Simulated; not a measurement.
## TaN (P-62m): energy less the reference against volume, fitted and tested on a withheld row

System: TaN (P-62m), 3 N and 3 Ta in the cell. From the study “Phonons of TaN (P-62m) against volume”.

Method: DFT PBEsol, scalar-relativistic, plane waves, PAW; PAW set soft_1. Settings shared by all rows: cutoff 420 eV, 9×9×12 k-mesh. Spin-orbit coupling is left out, which can matter for the heavy elements here. The PAW files were made for PBE; the program adapts parts of them to the functional of the run, but their partial waves stay those of PBE, an approximation that was not tested in this session. Only the zone centre was solved, so an instability at another wavevector cannot show here.

Each row is one cell with its response, relaxed at fixed volume as far as symmetry leaves anything free; energies are extrapolated to zero smearing, and E0 is that at rest; shape and atoms are relaxed in each cell where symmetry leaves them free; all runs use 9×9×12 k points and Methfessel-Paxton smearing of 0.2 eV.

Results; the value marked ? is withheld:

```
volume (Å³/atom)  energy less the reference (meV/atom)
          10.085                                     ?
           10.31                                  85.0
          10.534                                  46.1
          10.758                                  19.7
          10.982                                   4.7
          11.094                                   1.2
          11.206                                   0.0
           11.43                                   4.4
          11.654                                  17.1
          11.878                                  37.3
```

Q: What energy less the reference should the row at volume = 10.085 Å³/atom hold? Fit a suitable law to the other rows.

**Law.** Energy against volume follows the Birch–Murnaghan form, which is a polynomial in the Eulerian strain: third order, a cubic in t = (V/11.094)^(−2/3) − 1. In symbols, E = c0 + c1 t + c2 t² + c3 t³, with energy less the reference in meV/atom.

**Fit.** Least squares on 9 rows gives c0 = 1.1533, c1 = 351.219, c2 = 26277.2 and c3 = 3062.24.

```
volume (Å³/atom)           t  computed    fit  computed − fit
           10.31    0.050073      85.0  85.01           -0.01
          10.534    0.035134      46.1  46.06            0.04
          10.758    0.020715      19.7  19.73           -0.03
          10.982   0.0067875       4.7   4.75           -0.05
          11.094           0       1.2   1.15            0.05
          11.206  -0.0066742       0.0  -0.02            0.02
           11.43   -0.019695       4.4   4.41           -0.01
          11.654   -0.032297      17.1  17.12           -0.02
          11.878   -0.044502      37.3  37.29            0.01
```

The slope vanishes at t = -0.006691, so the minimum lies at V = 11.094 × (1 + t)^(−3/2) = 11.21 Å³/atom. There B = V d²E/dV² = (4/9)(1 + t)² (d²E/dt²) / V = 329 GPa.

**Prediction.** At volume = 10.085 Å³/atom, t = 0.065634, so the law predicts 138.27 meV/atom. The computed value is 138.1 meV/atom, 0.17 below the prediction. The row lies beyond the fitted rows, so this is an extrapolation. The miss is 5.7 times the rms residual of the fit, 0.03.

Wall times in the study that this comes from, which may hold more runs than are used here (PBEsol, TaN, 6 atoms, k-mesh 9×9×12, cutoff 420 eV), all on 8 threads of Arm Neoverse N1, shared host:

| run | runs | wall time |
| --- | --- | --- |
| cell relaxation | 11 | 17 to 33 s each |
| DFPT phonons | 10 | 2 to 2.3 min each |

[Logs are printed without paths, hosts, clocks, repeated set-up lines and the standing remarks that a program may print on its own settings, such as how far it seeks lower states.]

[Hosts, paths, dates, database ids (printed as entryN), source tags and the programs' standing remarks are cut or masked in the printed files.]
